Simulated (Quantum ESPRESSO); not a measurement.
# CsBr (Pm-3m): zone-centre phonons

Aim: the zone-centre modes of CsBr (Pm-3m).

Method: DFT LDA, scalar-relativistic, plane waves, PseudoDojo norm-conserving pseudopotentials, in Quantum ESPRESSO 7.5.

The database entry behind the starting cell differs from later determinations by our own check (0.1 to 0.3 % short, probably kX units), so it need not match the best structure at ambient conditions.

## (1) The structure

Symmetry: Pm-3m, No. 221, cubic system. Conventional cell: a = 4.286 Å, b = 4.286 Å, c = 4.286 Å, α = 90.00°, β = 90.00°, γ = 90.00°. Nearest to Cs lie 8 Br at 3.71 Å. Br has 8 Cs at 3.71 Å nearest. Farther neighbours and most contacts between anions are not listed.

Structure file:

```cif
data_structure
_symmetry_space_group_name_H-M 'P 1'
_symmetry_Int_Tables_number 1
_cell_length_a 4.2860
_cell_length_b 4.2860
_cell_length_c 4.2860
_cell_angle_alpha 90.000
_cell_angle_beta 90.000
_cell_angle_gamma 90.000
_cell_volume 78.73
loop_
_atom_site_label
_atom_site_type_symbol
_atom_site_fract_x
_atom_site_fract_y
_atom_site_fract_z
_atom_site_occupancy
Cs1 Cs 0.00000 0.00000 0.00000 1
Br2 Br 0.50000 0.50000 0.50000 1
```

## (2) A first look

A cheap run with smearing and empty bands tells whether the crystal has a gap, which decides between fixed occupations and smearing later on.

The input, probe.in:

```
&control
   calculation = 'scf'
   prefix = 'x'
   outdir = './tmp'
   pseudo_dir = './pseudo'
   tprnfor = .true.
   tstress = .true.
   verbosity = 'high'
/
&system
   ibrav = 1
   celldm(1) = 8.09936617
   nat = 2
   ntyp = 2
   ecutwfc = 48.0
   occupations = 'smearing'
   smearing = 'gaussian'
   degauss = 0.01
/
&electrons
   conv_thr = 1.0d-07
   mixing_beta = 0.7
   electron_maxstep = 100
/
ATOMIC_SPECIES
 Cs    132.9055  Cs.upf
 Br     79.9040  Br.upf
ATOMIC_POSITIONS crystal
 Cs     0.000000000   0.000000000   0.000000000
 Br     0.500000000   0.500000000   0.500000000
K_POINTS automatic
 4 4 4 0 0 0
```

Launch:

```bash
$ OMP_NUM_THREADS=1 mpirun -n 4 pw.x -nk 4 -in probe.in > probe.out
```

The log of the run:

```text
[banners, grids, parts of the stress and lines that vanish by symmetry left out]
Program PWSCF v.7.5
     bravais-lattice index     =            1
     lattice parameter (alat)  =       8.0994  a.u.
[...]
kinetic-energy cutoff     =      48.0000  Ry
     charge density cutoff     =     192.0000  Ry
     scf convergence threshold =      1.0E-07
[...]
Exchange-correlation= SLA  PW   NOGX NOGC
                           (   1   4   0   0   0   0   0)
[...]
48 Sym. Ops., with inversion, found
[...]
(     0          1          0      )
                  (     0          0          1      )
[...]
(  0.0000000  1.0000000  0.0000000 )
                  (  0.0000000  0.0000000  1.0000000 )
[...]
(     0         -1          0      )
                  (     0          0          1      )
[...]
(  0.0000000 -1.0000000  0.0000000 )
[...]
(     0          0          1      )
                  (     1          0          0      )
[...]
( -1.0000000  0.0000000  0.0000000 )
                  (  0.0000000  1.0000000  0.0000000 )
[...]
number of k points=    10  Gaussian smearing, width (Ry)=  0.0100
[...]
End of self-consistent calculation
[...]
the Fermi energy is     5.3803 ev
!    total energy              =     -78.70800627 Ry
[...]
convergence has been achieved in   6 iterations
[...]
atom    1 type  1   force =     0.00000000    0.00000000    0.00000000
     atom    2 type  2   force =     0.00000000    0.00000000    0.00000000
[...]
Total force =     0.000000     Total SCF correction =     0.000000
[...]
total   stress  (Ry/bohr**3)                   (kbar)     P=      -16.99
[...]
XML data file, charge density, pseudopotentials, collected wavefunctions

   JOB DONE.
```

Wall time 2.1 s (4 MPI ranks of Intel Xeon 6975P-C (Granite Rapids), shared host).

This step gave:

| Item | Value |
| --- | --- |
| volume per atom | 39.37 Å³ |
| pressure | -1.699 GPa |
| gap on the k-mesh | 4.132 eV |

A gap of 4.1 eV opens on this mesh, so the crystal is taken as an insulator; the start stands at -1.7 GPa.

## (3) Relaxation

The relaxation runs at a cutoff a fifth above that of the response, since stress converges more slowly with the basis than frequencies do. Forces and stress are brought to rest with tight thresholds.

The input, relax.in:

```
&control
   calculation = 'vc-relax'
   prefix = 'x'
   outdir = './tmp'
   pseudo_dir = './pseudo'
   tprnfor = .true.
   tstress = .true.
   forc_conv_thr = 2.0d-05
   etot_conv_thr = 1.0d-07
   nstep = 40
/
&system
   ibrav = 1
   celldm(1) = 8.09936617
   nat = 2
   ntyp = 2
   ecutwfc = 58
   occupations = 'fixed'
   nbnd = 10
/
&electrons
   conv_thr = 1.0d-11
   mixing_beta = 0.7
   electron_maxstep = 100
/
&ions
/
&cell
   press_conv_thr = 0.2
/
ATOMIC_SPECIES
 Cs    132.9055  Cs.upf
 Br     79.9040  Br.upf
ATOMIC_POSITIONS crystal
 Cs     0.000000000   0.000000000   0.000000000
 Br     0.500000000   0.500000000   0.500000000
K_POINTS automatic
 6 6 6 0 0 0
```

Launch:

```bash
$ OMP_NUM_THREADS=1 mpirun -n 4 pw.x -nk 4 -in relax.in > relax.out
```

The log of the run:

```text
[banners, grids, parts of the stress and lines that vanish by symmetry left out]
[banner, memory and clock lines left out]
Program PWSCF v.7.5

[...]
kinetic-energy cutoff     =      58.0000  Ry
     charge density cutoff     =     232.0000  Ry
     scf convergence threshold =      1.0E-11
[...]
energy convergence thresh.=      1.0E-07
     force convergence thresh. =      2.0E-05
     press convergence thresh. =      2.0E-01
     Exchange-correlation= SLA  PW   NOGX NOGC
                           (   1   4   0   0   0   0   0)
[...]
48 Sym. Ops., with inversion, found
[...]
number of k points=    20
[...]
End of self-consistent calculation
[...]
highest occupied, lowest unoccupied level (ev):     2.8331    6.9671
!    total energy              =     -78.70814634 Ry
[...]
convergence has been achieved in  10 iterations
[...]
atom    1 type  1   force =     0.00000000    0.00000000    0.00000000
     atom    2 type  2   force =     0.00000000    0.00000000    0.00000000
     Total force =     0.000000     Total SCF correction =     0.000000
[...]
total   stress  (Ry/bohr**3)                   (kbar)     P=      -16.97
[...]
number of bfgs steps    =   0
[...]
CELL_PARAMETERS (alat=  8.09936617)
[...]
ATOMIC_POSITIONS (crystal)
Cs               0.0000000000        0.0000000000        0.0000000000
Br               0.5000000000        0.5000000000        0.5000000000
[...]
New effective cutoffs (rho, wfc):  233.04   58.33
[...]
End of self-consistent calculation
[...]
highest occupied, lowest unoccupied level (ev):     2.9087    7.0748
!    total energy              =     -78.70865913 Ry
[...]
convergence has been achieved in   7 iterations
[...]
atom    1 type  1   force =     0.00000000    0.00000000    0.00000000
     atom    2 type  2   force =     0.00000000    0.00000000    0.00000000
     Total force =     0.000000     Total SCF correction =     0.000000
[...]
total   stress  (Ry/bohr**3)                   (kbar)     P=      -15.94
[...]
number of bfgs steps    =   1
[...]
WARNING: bfgs curvature condition failed, Theta= 0.857
[...]
CELL_PARAMETERS (alat=  8.09936617)
[...]
ATOMIC_POSITIONS (crystal)
Cs               0.0000000000        0.0000000000        0.0000000000
Br               0.5000000000        0.5000000000        0.5000000000
[...]
New effective cutoffs (rho, wfc):  235.07   58.84
[...]
End of self-consistent calculation
[...]
highest occupied, lowest unoccupied level (ev):     3.0242    7.2394
!    total energy              =     -78.70936056 Ry
[...]
convergence has been achieved in   9 iterations
[...]
atom    1 type  1   force =     0.00000000    0.00000000    0.00000000
     atom    2 type  2   force =     0.00000000    0.00000000    0.00000000
     Total force =     0.000000     Total SCF correction =     0.000000
[...]
total   stress  (Ry/bohr**3)                   (kbar)     P=      -14.27
[...]
number of bfgs steps    =   2
[...]
CELL_PARAMETERS (alat=  8.09936617)
[...]
ATOMIC_POSITIONS (crystal)
[...]
New effective cutoffs (rho, wfc):  238.18   59.61
[...]
End of self-consistent calculation
[...]
atom    2 type  2   force =     0.00000000    0.00000000    0.00000000
     Total force =     0.000000     Total SCF correction =     0.000000
[...]
total   stress  (Ry/bohr**3)                   (kbar)     P=       -6.69
[...]
number of bfgs steps    =   4
[...]
CELL_PARAMETERS (alat=  8.09936617)
[...]
ATOMIC_POSITIONS (crystal)
[...]
New effective cutoffs (rho, wfc):  249.48   62.44
[...]
highest occupied, lowest unoccupied level (ev):     3.8732    8.3942
!    total energy              =     -78.71156871 Ry
[...]
convergence has been achieved in   8 iterations
[...]
atom    1 type  1   force =     0.00000000    0.00000000    0.00000000
     atom    2 type  2   force =     0.00000000    0.00000000    0.00000000
     Total force =     0.000000     Total SCF correction =     0.000000
[...]
total   stress  (Ry/bohr**3)                   (kbar)     P=        1.13
[...]
number of bfgs steps    =   5
[...]
CELL_PARAMETERS (alat=  8.09936617)
[...]
ATOMIC_POSITIONS (crystal)
[...]
New effective cutoffs (rho, wfc):  248.55   62.21
[...]
highest occupied, lowest unoccupied level (ev):     3.8164    8.3484
!    total energy              =     -78.71157817 Ry
[...]
convergence has been achieved in   8 iterations
[...]
atom    1 type  1   force =     0.00000000    0.00000000    0.00000000
     atom    2 type  2   force =     0.00000000    0.00000000    0.00000000
     Total force =     0.000000     Total SCF correction =     0.000000
[...]
total   stress  (Ry/bohr**3)                   (kbar)     P=       -0.08
[...]
number of bfgs steps    =   6
[...]
CELL_PARAMETERS (alat=  8.09936617)
[...]
ATOMIC_POSITIONS (crystal)
[...]
New effective cutoffs (rho, wfc):  248.61   62.22
[...]
End of self-consistent calculation
[...]
highest occupied, lowest unoccupied level (ev):     3.8203    8.3515
!    total energy              =     -78.71157822 Ry
[...]
convergence has been achieved in   6 iterations
[...]
atom    1 type  1   force =     0.00000000    0.00000000    0.00000000
     atom    2 type  2   force =     0.00000000    0.00000000    0.00000000
     Total force =     0.000000     Total SCF correction =     0.000000
[...]
total   stress  (Ry/bohr**3)                   (kbar)     P=       -0.00
[...]
bfgs converged in   8 scf cycles and   7 bfgs steps
[...]
End of BFGS Geometry Optimization
     Final enthalpy           =     -78.7115782250 Ry
     File ./tmp/x.bfgs deleted, as requested
[...]
CELL_PARAMETERS (alat=  8.09936617)
[...]
ATOMIC_POSITIONS (crystal)
Cs               0.0000000000        0.0000000000        0.0000000000
Br               0.5000000000        0.5000000000        0.5000000000
[...]
Final scf calculation at the relaxed structure.
[...]
kinetic-energy cutoff     =      58.0000  Ry
     charge density cutoff     =     232.0000  Ry
     scf convergence threshold =      1.0E-13
[...]
press convergence thresh. =      2.0E-01
     Exchange-correlation= SLA  PW   NOGX NOGC
                           (   1   4   0   0   0   0   0)
[...]
48 Sym. Ops., with inversion, found
[...]
number of k points=    20
[...]
c_bands:  1 eigenvalues not converged
     c_bands:  2 eigenvalues not converged
     c_bands:  2 eigenvalues not converged
[...]
End of self-consistent calculation
[...]
highest occupied, lowest unoccupied level (ev):     3.8203    8.3515
!    total energy              =     -78.71157259 Ry
[...]
convergence has been achieved in  11 iterations
[...]
atom    1 type  1   force =     0.00000000    0.00000000    0.00000000
     atom    2 type  2   force =     0.00000000    0.00000000    0.00000000
     Total force =     0.000000     Total SCF correction =     0.000000
[...]
total   stress  (Ry/bohr**3)                   (kbar)     P=        0.01
[...]
XML data file, charge density, pseudopotentials, collected wavefunctions
```

Elapsed: 18 s, on 4 MPI ranks; 71 s of CPU time.

Step by step:

```tsv
step	energy less that of the first step (eV)	largest force (eV/Å)	pressure (GPa)	volume (Å³)
1	0.0000	0.0000	-1.70	78.73
2	-0.0070	0.0000	-1.59	78.05
3	-0.0165	0.0000	-1.43	77.04
4	-0.0286	0.0000	-1.15	75.54
5	-0.0413	0.0000	-0.67	73.33
6	-0.0466	0.0000	0.11	70.46
7	-0.0467	0.0000	-0.01	70.86
8	-0.0467	0.0000	0.00	70.84
9	-0.0466	0.0000	0.00	70.84
```

```tsv
conventional cell, symmetrised	before	after	change
a (Å)	4.286	4.138	-3.5 %
b (Å)	4.286	4.138	-3.5 %
c (Å)	4.286	4.138	-3.5 %
volume (Å³/atom)	39.37	35.42	-10.0 %
```

The relaxed structure:

```
CELL_PARAMETERS angstrom
4.13762 0.00000 0.00000
0.00000 4.13762 0.00000
0.00000 0.00000 4.13762
ATOMIC_POSITIONS crystal
Cs 0.00000 0.00000 0.00000
Br 0.50000 0.50000 0.50000
```

The last row of the table of steps is pw.x's closing run on a basis chosen anew for the final cell, so its energy can jump.

Numbers from this step:

```yaml
volume_per_atom: 35.42 Å³
pressure: 0.001 GPa
gap_on_the_k_mesh: 4.531 eV
```

The volume changes by -10.0 % from the cell with which this run began.

## (4) Self-consistent run for the response

Perturbation theory inherits every error of the wavefunctions, so the threshold is set near the limit of the arithmetic. With a gap, occupations are fixed, which also allows the response to an electric field.

The input, scf.in:

```
&control
   calculation = 'scf'
   prefix = 'x'
   outdir = './tmp'
   pseudo_dir = './pseudo'
   tprnfor = .true.
   tstress = .true.
/
&system
   ibrav = 1
   celldm(1) = 7.81897567
   nat = 2
   ntyp = 2
   ecutwfc = 48.0
   occupations = 'fixed'
   nbnd = 10
/
&electrons
   conv_thr = 1.0d-12
   mixing_beta = 0.7
   electron_maxstep = 100
/
ATOMIC_SPECIES
 Cs    132.9055  Cs.upf
 Br     79.9040  Br.upf
ATOMIC_POSITIONS crystal
 Cs     0.000000000   0.000000000   0.000000000
 Br     0.500000000   0.500000000   0.500000000
K_POINTS automatic
 6 6 6 0 0 0
```

Launch:

```bash
$ OMP_NUM_THREADS=1 mpirun -n 4 pw.x -nk 4 -in scf.in > scf.out
```

The log of the run:

```text
[banners, grids, parts of the stress and lines that vanish by symmetry left out]
[banner, memory and clock lines left out]
Program PWSCF v.7.5

[...]
kinetic-energy cutoff     =      48.0000  Ry
     charge density cutoff     =     192.0000  Ry
     scf convergence threshold =      1.0E-12
[...]
Exchange-correlation= SLA  PW   NOGX NOGC
                           (   1   4   0   0   0   0   0)
[...]
48 Sym. Ops., with inversion, found
[...]
number of k points=    20
[...]
c_bands:  1 eigenvalues not converged
     c_bands:  1 eigenvalues not converged
[...]
End of self-consistent calculation
[...]
highest occupied, lowest unoccupied level (ev):     3.8205    8.3515
!    total energy              =     -78.71153276 Ry
[...]
convergence has been achieved in  11 iterations
[...]
atom    1 type  1   force =     0.00000000    0.00000000    0.00000000
     atom    2 type  2   force =     0.00000000    0.00000000    0.00000000
     Total force =     0.000000     Total SCF correction =     0.000000
[...]
total   stress  (Ry/bohr**3)                   (kbar)     P=       -0.08
[...]
XML data file, charge density, pseudopotentials, collected wavefunctions
```

The job ended after 3.1 s (4 MPI ranks).

Numbers from this step:

| Property | Result |
| --- | --- |
| pressure | -0.008 GPa |

The cell stands at -0.008 GPa, close enough for phonons.

(Part 1 of 2 ends here.)

[Host names and launcher messages were left out of these logs when they were recorded.]

[Logs are printed without paths, hosts, clocks, repeated set-up lines and the standing remarks that a program may print on its own settings, such as how far it seeks lower states.]

[Hosts, paths, dates, database ids (printed as entryN), source tags and the programs' standing remarks are cut or masked in the printed files.]
